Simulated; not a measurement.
# Sharvin conductance of Ta (Im-3m), part 2 of 3

Wanted: the ballistic conductance of Ta (Im-3m) along low-index directions, as a figure of merit for narrow wires.

unnamed code; plane-wave DFT, PBE, PAW files; ballistic transport by layer matching (Landauer), zero bias.

So far, lead conductance per cell (G₀): step 3 (current along the normal of (100)) 2.51.

**4. Current along the normal of (110)**

The cell is set up so that its first two vectors span the (110) plane. A perfect crystal passes every channel, so the count of right-moving states at the Fermi level is the result.

This run holds the same structure in another cell (a 3.303 → 2.860 Å, b 3.303 → 2.860 Å, c 3.303 → 4.671 Å, γ 90.0 → 109.5°).

input.yaml reads:

```yaml
crystal:
  lattice:
    - [2.8601008575, 0.0, 0.0]
    - [-0.9533669525, 2.6965289483, 0.0]
    - [0.0, 0.0, 4.6705251426]
  atoms:
    - { symbol: Ta, position: [0.0, 0.0, 0.0] }
    - { symbol: Ta, position: [0.5, 0.5, 0.5] }
hamiltonian:
  xc: pbe
scf:
  occupations: { method: fermi_dirac, width: 0.1 }
kpoints:
  mp_grid: { grid: [15, 15, 9] }
output:
  transmission:
    leads: [[0, 0]]
    kmesh: [30, 30]
    e_range: [-0.27, 0.27]
    de: 0.036
```

Launch:

```console
$ dft run input.yaml --threads 4 --pin off --max-ram 15360MiB --backend cpu --events-out ev --progress --plain --runs-dir out
```

Numbers of over 12 decimals in the logs are rounded to 6 here.

Output:

```text
[...]
Crystal: 2 atoms, lattice volume = 36.021 Å³
Basis set: ecut = 420 eV, 709 PW (Γ)
Bands: 17, of which v1, the nominal top of the filled ones, is band 13 counted from 1 (12 counted from 0)
Symmetry: 16 space group operations
[...]
k-points: 320 of 2025
[...]
SCF iter   1: F=—  HF=-19864.537704 eV  |F-HF|=—  |Δ(HF+E_count)|=         —  Δρ=2.11e-3  dr2=4.10e-4  ethr=1.77e-3  ⟨swp⟩=5.0  Hψ=23746  notcnv=0
[...]
SCF iter   6: F=-19864.538292 eV  HF=-19864.538292 eV  |F-HF|=5.82e-11  |Δ(HF+E_count)|=   1.48e-8  Δρ=8.53e-7  dr2=1.01e-10  ethr=3.57e-10  ⟨swp⟩=1.0  Hψ=16332  notcnv=0
SCF 1 converged in 6 iterations: F = -19864.538292 eV  dr2 = 1.01e-10
[...]
transmission: 200 of 1928 steps passed
transmission: 392 of 1928 steps passed
[...]
transmission: 1928 of 1928 steps passed
SCF converged after 6 iterations
Free energy (F): -19864.538292 eV
[...]
Internal energy: -19864.450738 eV  (E = F + TS)
E sigma→0 (E₀):  -19864.494515 eV
Entropy (-TS):   -0.087554 eV (-43.777 meV/atom)
Fermi energy:    18.656208 eV
[...]
--- Band table (eV; the first three rows and the last of 320) ---
  k-point 0: bands = [... 9 lower, 14.2687, 17.1004, 19.3776, 19.3782, 19.3789, 20.2292, 22.5365, 22.6529]
  k-point 1: bands = [... 9 lower, 14.2624, 17.1545, 19.2870, 19.3529, 19.5144, 19.8869, 22.5025, 22.5928]
  k-point 2: bands = [... 9 lower, 14.1945, 17.3139, 19.0376, 19.1961, 19.2456, 19.9167, 22.1881, 22.5864]
  k-point 319: bands = [... 9 lower, 15.7112, 16.3524, 17.1233, 19.2414, 20.3424, 20.3590, 20.6647, 25.6762]
--- Transmission ---
  basis      : 67 plane waves across, 8 finite elements along
  points     : 241, standing for a mesh of 30 x 30
[...]
crystal 0  : Ta2, at the sites [0, 0], period 4.6705 Å: whole cells are its period
[...]
filled         : 21.2 meV over the level at which it is neutral
    channels       : 1.727778e0 a spin
[...]
slowest decay  : 0.0242 /Å at (-0.3667, 0.0667)
```

The job ended after 42 s (4 threads of AMD EPYC 9R45, shared host; peak memory 0.48 GiB).

This step gave:

```yaml
fermi_energy: 18.66 eV
cell_area: 7.712 Å²
ballistic_conductance_of_the_lead: 1.74e15 S/m²
estimated_errors_of_the_lead_s_conductance: 0, 3.7, 1.5 % (band edges, k-mesh, distance from neutral)
lead_conductance_per_cell: 1.732 G₀
```

Per spin. Open channels, zone mean, lead against energy, zero at the Fermi level:

```tsv
energy (eV)	open channels, zone mean, lead
-0.270	2.07
-0.234	2.05
-0.198	1.99
-0.162	1.95
-0.126	1.83
-0.090	1.82
-0.054	1.79
-0.018	1.76
0.018	1.73
0.054	1.64
0.090	1.60
0.126	1.54
0.162	1.52
0.198	1.49
0.234	1.44
0.270	1.37
```

Open channels over k1 and k2. At -0.0180 eV from the Fermi level (the log's summary may quote the solved energy on the other side of it).

Ten even steps from '_' (0.00) to '@' (3.93), each cell a mean:
```
++++++++++++::::::++__--++++++++++++++++##::::::::++++++++++
++++++++++++::::::++::__++++++++++++++####++::::::++++++++++
++++++++++++::::::++++__..====++++++########::::::--==++++++
============::::::==++..______------++++++::::::::::::======
::::::::::::::::::::++++__________..::::::::::::::::::::::::
::::::::::::::::**==##%%%%================::::::::::----::::
------++++++----******++++****####****++++++--::::==####====
++--__......++++@@++++++**############**++++++::::########++
++++====..______@@++++####################++++::::####++++++
++++++++++______++++######################**++..__++++++++++
++++++++++--____++**########################++____++++++++++
++++++++++++____++**######################++++______++++++++
++++++++****..::++++####################**++##______::++++++
++++########::::++++++################++++++@@====____....==
==++++####++::::==++++++****####****++++++****====++++++....
::::::====::::::::--++++++++****++++%%%%##++**::::----------
::::::::::::::::::::::::::::________..++++::--::::::::::::::
--------::::::::::::======::::::______--++--::::::----------
++++++++==::::::::++######++++++----____++++::::::++++++++++
++++++++++==::::::**####++++++++++++==__==++::::::++++++++++
++++++++++++::::::::##**++++++++++++++::__++::::::++++++++++
++++++++++++::::::::++++++++++++++++++++----::::::++++++++++
```
Columns: k1 (b1) from -0.5 to 0.467; rows upwards: k2 (b2) from -0.5 to 0.467.

K parallel (0, 0); listed up to 1.5 Å⁻¹. The Im kz of the slowest decaying states by energy, zero at the Fermi level:

```tsv
energy (eV)	decay 1 (Å⁻¹)	decay 2 (Å⁻¹)	decay 3 (Å⁻¹)	decay 4 (Å⁻¹)
-0.270	0.105	0.400	0.793	1.19
-0.234	0.0849	0.393	0.785	1.18
-0.198	0.0567	0.386	0.777	1.18
-0.162	0.378	0.768	1.18	-
-0.126	0.371	0.760	1.17	-
-0.090	0.363	0.751	1.17	-
-0.054	0.355	0.742	1.17	-
-0.018	0.347	0.733	1.16	-
0.018	0.338	0.724	1.16	-
0.054	0.330	0.714	1.16	-
0.090	0.321	0.705	1.15	-
0.126	0.312	0.694	1.15	-
0.162	0.302	0.684	1.15	-
0.198	0.292	0.673	1.14	-
0.234	0.282	0.662	1.14	-
0.270	0.272	0.651	1.13	-
```

The ballistic conductance of the lead is 1.7e15 S/m², 2.6 % under the 1.8e15 S/m² of the last finished run, within the error estimates, leads' steps apart, of 2.9 and 3.7 %.

**5. Current along the normal of (111)**

The cell is set up so that its first two vectors span the (111) plane. A perfect crystal passes every channel, so the count of right-moving states at the Fermi level is the result.

System of this step: Ta. It takes space group Im-3m (No. 229, cubic). Conventional cell: a = 3.303 Å, b = 3.303 Å, c = 3.303 Å, α = 90.00°, β = 90.00°, γ = 90.00°. Nearest to Ta lie 8 Ta at 2.86 Å. built on the (1 1 1) plane.

input.yaml reads:

```yaml
crystal:
  lattice:
    - [4.6705251426, 0.0, 0.0]
    - [-2.3352625713, 4.0447934225, 0.0]
    - [0.0, 0.0, 2.8601008575]
  atoms:
    - { symbol: Ta, position: [0.0, 0.0, 0.0] }
    - { symbol: Ta, position: [0.3333333333, 0.6666666667, 0.3333333333] }
    - { symbol: Ta, position: [0.6666666667, 0.3333333333, 0.6666666667] }
hamiltonian:
  xc: pbe
scf:
  occupations: { method: fermi_dirac, width: 0.1 }
kpoints:
  mp_grid: { grid: [10, 10, 14] }
output:
  transmission:
    leads: [[0, 0]]
    kmesh: [20, 20]
    e_range: [-0.27, 0.27]
    de: 0.036
```

Output:

```text
[...]
Crystal: 3 atoms, lattice volume = 54.031 Å³
Basis set: ecut = 420 eV, 1071 PW (Γ)
Bands: 24, of which v1, the nominal top of the filled ones, is band 20 counted from 1 (19 counted from 0)
Symmetry: 36 space group operations
[...]
k-points: 160 of 1400
[...]
SCF iter   1: F=—  HF=-29796.811311 eV  |F-HF|=—  |Δ(HF+E_count)|=         —  Δρ=2.05e-3  dr2=5.87e-4  ethr=1.77e-3  ⟨swp⟩=4.6  Hψ=15935  notcnv=0
[...]
SCF iter   6: F=-29796.811489 eV  HF=-29796.811489 eV  |F-HF|=5.46e-11  |Δ(HF+E_count)|=   4.21e-8  Δρ=5.28e-7  dr2=6.05e-11  ethr=5.12e-11  ⟨swp⟩=1.0  Hψ=11502  notcnv=0
SCF 1 converged in 6 iterations: F = -29796.811489 eV  dr2 = 6.05e-11
[...]
transmission: 30 of 264 steps passed
transmission: 54 of 264 steps passed
[...]
transmission: 264 of 264 steps passed
SCF converged after 6 iterations
Free energy (F): -29796.811489 eV
[...]
Internal energy: -29796.685045 eV  (E = F + TS)
E sigma→0 (E₀):  -29796.748267 eV
Entropy (-TS):   -0.126444 eV (-42.148 meV/atom)
Fermi energy:    18.659879 eV
[...]
--- Band table (eV; the first three rows and the last of 160) ---
  k-point 0: bands = [... 16 lower, 17.6167, 17.6167, 17.6167, 19.3777, 19.3785, 19.3785, 22.6529, 22.6529]
  k-point 1: bands = [... 16 lower, 17.3005, 17.7257, 17.7257, 19.3007, 19.3007, 19.5532, 22.5722, 22.5722]
  k-point 2: bands = [... 16 lower, 17.3925, 17.6658, 17.6658, 19.0577, 19.0577, 20.0792, 22.4254, 22.4254]
  k-point 159: bands = [... 16 lower, 18.0556, 18.0556, 18.3176, 18.3176, 18.8358, 20.3775, 20.9359, 20.9359]
--- Transmission ---
  basis      : 163 plane waves across, 6 finite elements along
  points     : 44, standing for a mesh of 20 x 20
[...]
crystal 0  : Ta3, at the sites [0, 0], period 2.8601 Å: whole cells are its period
[...]
filled         : 24.5 meV over the level at which it is neutral
    channels       : 4.147500e0 a spin
[...]
```

It took 78 s on 4 threads; peak memory 0.58 GiB.

This step gave:

- free energy: -29796.8115 eV
- energy at zero smearing: -29796.7483 eV
- cell area: 18.89 Å²
- ballistic conductance of the lead: 1.73e15 S/m²
- estimated errors of the lead's conductance: 0, 2.8, 1.7 % (band edges, k-mesh, distance from neutral)
- lead conductance per cell: 4.208 G₀

Per spin. The open channels, zone mean, lead by energy, zero at the Fermi level:

```tsv
energy (eV)	open channels, zone mean, lead
-0.270	5.03
-0.234	5.08
-0.198	4.97
-0.162	4.84
-0.126	4.66
-0.090	4.48
-0.054	4.33
-0.018	4.27
0.018	4.15
0.054	4.10
0.090	3.89
0.126	3.79
0.162	3.71
0.198	3.64
0.234	3.55
0.270	3.37
```

Open channels over k1 and k2. At -0.0180 eV from the Fermi level (the log's summary may quote the solved energy on the other side of it).

Ten even steps from '_' (3.00) to '@' (6.00):
```
----****--****--****----------____------
--**********@@**********--------__------
--**********@@@@**********------____----
----**********__**********----__________
**************____**************__----__
--**@@@@******______******@@@@**--------
----**@@____________________@@**--------
--********__________________********----
--**********________________**********--
----**********______________**********--
----**********________________**********
------********__________________********
----------**@@____________________@@**--
----------**@@@@******______******@@@@**
**__----__**************____************
--__________----**********__**********--
------____------**********@@@@**********
--------__--------**********@@**********
--------____----------****--****--****--
----------**------------------**--------
```
Columns: k1 (b1) from -0.5 to 0.45; rows upwards: k2 (b2) from -0.5 to 0.45.

K parallel (0, 0); listed up to 1.5 Å⁻¹. Im kz of the slowest decaying states against energy, zero at the Fermi level:

```tsv
energy (eV)	decay 1 (Å⁻¹)	decay 2 (Å⁻¹)	decay 3 (Å⁻¹)	decay 4 (Å⁻¹)
-0.270	0.243	0.373	0.398	1.04
-0.234	0.248	0.366	0.406	1.03
-0.198	0.252	0.359	0.414	1.03
-0.162	0.256	0.352	0.422	1.02
-0.126	0.259	0.344	0.430	1.01
-0.090	0.263	0.337	0.437	1.00
-0.054	0.267	0.329	0.444	0.998
-0.018	0.270	0.321	0.451	0.990
0.018	0.274	0.313	0.458	0.983
0.054	0.277	0.305	0.464	0.976
0.090	0.280	0.297	0.470	0.968
0.126	0.283	0.288	0.476	0.961
0.162	0.279	0.286	0.482	0.953
0.198	0.270	0.289	0.487	0.945
0.234	0.261	0.292	0.493	0.937
0.270	0.251	0.295	0.498	0.929
```

The ballistic conductance of the lead is 1.7e15 S/m², 0.79 % under the 1.7e15 S/m² of the last finished run, within the error estimates, leads' steps apart, of 3.7 and 2.8 %.

**6. Figures of merit**

This step: plane-wave DFT, PBE, PAW files; ballistic transport by layer matching (Landauer), zero bias; Drude sums at 300 K from the states by energy.

This step gave:

```
neutral level                                   : -0.01962 eV from the run's Fermi level
DOS at the Fermi level                          : 1.288 states/eV a cell
DOS at the Fermi level per atom                 : 1.288 states/eV an atom
plasma energies                                 : 8.869, 8.869, 8.869 eV
r.m.s. Fermi speed                              : 648796 m/s
resistivity × relaxation time, principal values : 6.22e-22, 6.22e-22, 6.22e-22 Ω m s
resistivity × relaxation time                   : 6.22e-22 Ω m s
```

Conductivity over relaxation time, 300 K, Cartesian axes of the cell (S/(m s)):

```
1607609999999999934464                  -3071                   3071
                 -3071 1607609999999999934464                   3071
                  3071                   3071 1607609999999999934464
```

Table of density of states, thermal kernel of 300 K by energy, zero at the neutral level; read off at these points:

energy (eV), density of states, thermal kernel of 300 K (states/eV a cell) and a bar from the least value:
```
    -1.50       2.03 ########################
    -1.40       2.47 ##############################
    -1.35       2.30 ############################
    -1.25       1.81 #####################
    -1.20       1.63 ##################
    -1.10       1.44 ################
    -1.00       1.34 ##############
    -0.95       1.32 ##############
    -0.85       1.31 ##############
    -0.75       1.34 ##############
    -0.70       1.36 ###############
    -0.60       1.40 ###############
    -0.55       1.42 ###############
    -0.45       1.56 #################
    -0.35       1.95 #######################
    -0.30       2.05 ########################
    -0.20       1.80 #####################
    -0.10       1.50 #################
    -0.05       1.38 ###############
     0.00       1.29 ##############
     0.05       1.21 #############
     0.10       1.15 ############
     0.20       1.04 ##########
     0.30       0.95 #########
     0.35       0.91 ########
     0.45       0.85 #######
     0.55       0.78 #######
     0.60       0.75 ######
     0.70       0.56 ###
     0.75       0.44 ##
     0.85       0.36 #
     0.95       0.34 
     1.00       0.33 
     1.10       0.32 
     1.20       0.31 
     1.25       0.31 
     1.35       0.31 
     1.40       0.31 
     1.50       0.30
```

Squared plasma energy, xx = yy = zz against chemical potential, zero at the neutral level:

```tsv
chemical potential (eV)	squared plasma energy, xx = yy = zz (eV²)
-1.50	33.4
-1.40	40.0
-1.30	44.1
-1.20	46.6
-1.10	48.6
-1.00	50.8
-0.90	53.3
-0.80	55.5
-0.65	57.1
-0.55	57.1
-0.45	60.8
-0.35	70.8
-0.25	78.6
-0.15	80.6
-0.05	79.7
0.00	78.7
0.05	77.4
0.15	74.2
0.25	70.4
0.35	66.0
0.45	61.0
0.55	55.4
0.65	49.4
0.80	43.2
0.90	40.7
1.00	38.9
1.10	37.5
1.20	36.6
1.30	36.2
1.40	36.3
1.50	37.0
```

The last column is rho x lambda for a spherical Fermi surface alone. Sharvin, by row:

```tsv
run	G per area (S/m²)	0.75 / (G per area) (Ω m²)
hkl100	1.79e15	4.20e-16
hkl110	1.74e15	4.31e-16
hkl111	1.73e15	4.35e-16
```

**7. Transmission mesh of span 20 Å**

This rung of the mesh ladder takes 8×8 points.

This step: plane-wave DFT, PBE, PAW files; ballistic transport by layer matching (Landauer), zero bias.

System of this step: Ta. Symmetry: Im-3m, No. 229, cubic system. Conventional cell: a = 3.303 Å, b = 3.303 Å, c = 3.303 Å, α = 90.00°, β = 90.00°, γ = 90.00°. Ta has 8 Ta at 2.86 Å nearest. built on the (1 1 0) plane.

input.yaml reads:

```yaml
crystal:
  lattice:
    - [2.8601008575, 0.0, 0.0]
    - [-0.9533669525, 2.6965289483, 0.0]
    - [0.0, 0.0, 4.6705251426]
  atoms:
    - { symbol: Ta, position: [0.0, 0.0, 0.0] }
    - { symbol: Ta, position: [0.5, 0.5, 0.5] }
hamiltonian:
  xc: pbe
scf:
  occupations: { method: fermi_dirac, width: 0.1 }
kpoints:
  mp_grid: { grid: [15, 15, 9] }
output:
  transmission: { leads: [[0, 0]], kmesh: [8, 8], e_range: [-0.27, 0.27], de: 0.036 }
```

Output:

```text
[...]
Crystal: 2 atoms, lattice volume = 36.021 Å³
Basis set: ecut = 420 eV, 709 PW (Γ)
Bands: 17, of which v1, the nominal top of the filled ones, is band 13 counted from 1 (12 counted from 0)
Symmetry: 16 space group operations
[...]
k-points: 320 of 2025
[...]
SCF iter   1: F=—  HF=-19864.537704 eV  |F-HF|=—  |Δ(HF+E_count)|=         —  Δρ=2.11e-3  dr2=4.10e-4  ethr=1.77e-3  ⟨swp⟩=5.0  Hψ=23746  notcnv=0
[...]
SCF iter   6: F=-19864.538292 eV  HF=-19864.538292 eV  |F-HF|=5.82e-11  |Δ(HF+E_count)|=   1.48e-8  Δρ=8.53e-7  dr2=1.01e-10  ethr=3.57e-10  ⟨swp⟩=1.0  Hψ=16332  notcnv=0
SCF 1 converged in 6 iterations: F = -19864.538292 eV  dr2 = 1.01e-10
[...]
transmission: 24 of 168 steps passed
transmission: 40 of 168 steps passed
[...]
transmission: 168 of 168 steps passed
SCF converged after 6 iterations
Free energy (F): -19864.538292 eV
[...]
Internal energy: -19864.450738 eV  (E = F + TS)
E sigma→0 (E₀):  -19864.494515 eV
Entropy (-TS):   -0.087554 eV (-43.777 meV/atom)
Fermi energy:    18.656208 eV
[...]
--- Band table (eV; the first three rows and the last of 320) ---
  k-point 0: bands = [... 9 lower, 14.2687, 17.1004, 19.3776, 19.3782, 19.3789, 20.2292, 22.5365, 22.6529]
  k-point 1: bands = [... 9 lower, 14.2624, 17.1545, 19.2870, 19.3529, 19.5144, 19.8869, 22.5025, 22.5928]
  k-point 2: bands = [... 9 lower, 14.1945, 17.3139, 19.0376, 19.1961, 19.2456, 19.9167, 22.1881, 22.5864]
  k-point 319: bands = [... 9 lower, 15.7112, 16.3524, 17.1233, 19.2414, 20.3424, 20.3590, 20.6647, 25.6762]
--- Transmission ---
  basis      : 67 plane waves across, 8 finite elements along
  points     : 21, standing for a mesh of 8 x 8
[...]
crystal 0  : Ta2, at the sites [0, 0], period 4.6705 Å: whole cells are its period
[...]
filled         : 25.0 meV over the level at which it is neutral
    channels       : 1.640625e0 a spin
[...]
slowest decay  : 0.1524 /Å at (-0.3750, 0.1250)
```

The job ended after 4.5 s (4 threads; peak memory 0.49 GiB; 13 s of CPU time).

The run finished with changed settings (output.transmission.kmesh = [8, 8]); it serves as a test.

(Part 2 of 3 ends here.)

[Logs are printed without paths, hosts, clocks, repeated set-up lines and the standing remarks that a program may print on its own settings, such as how far it seeks lower states.]

[Hosts, paths, dates, database ids (printed as entryN), source tags and the programs' standing remarks are cut or masked in the printed files.]
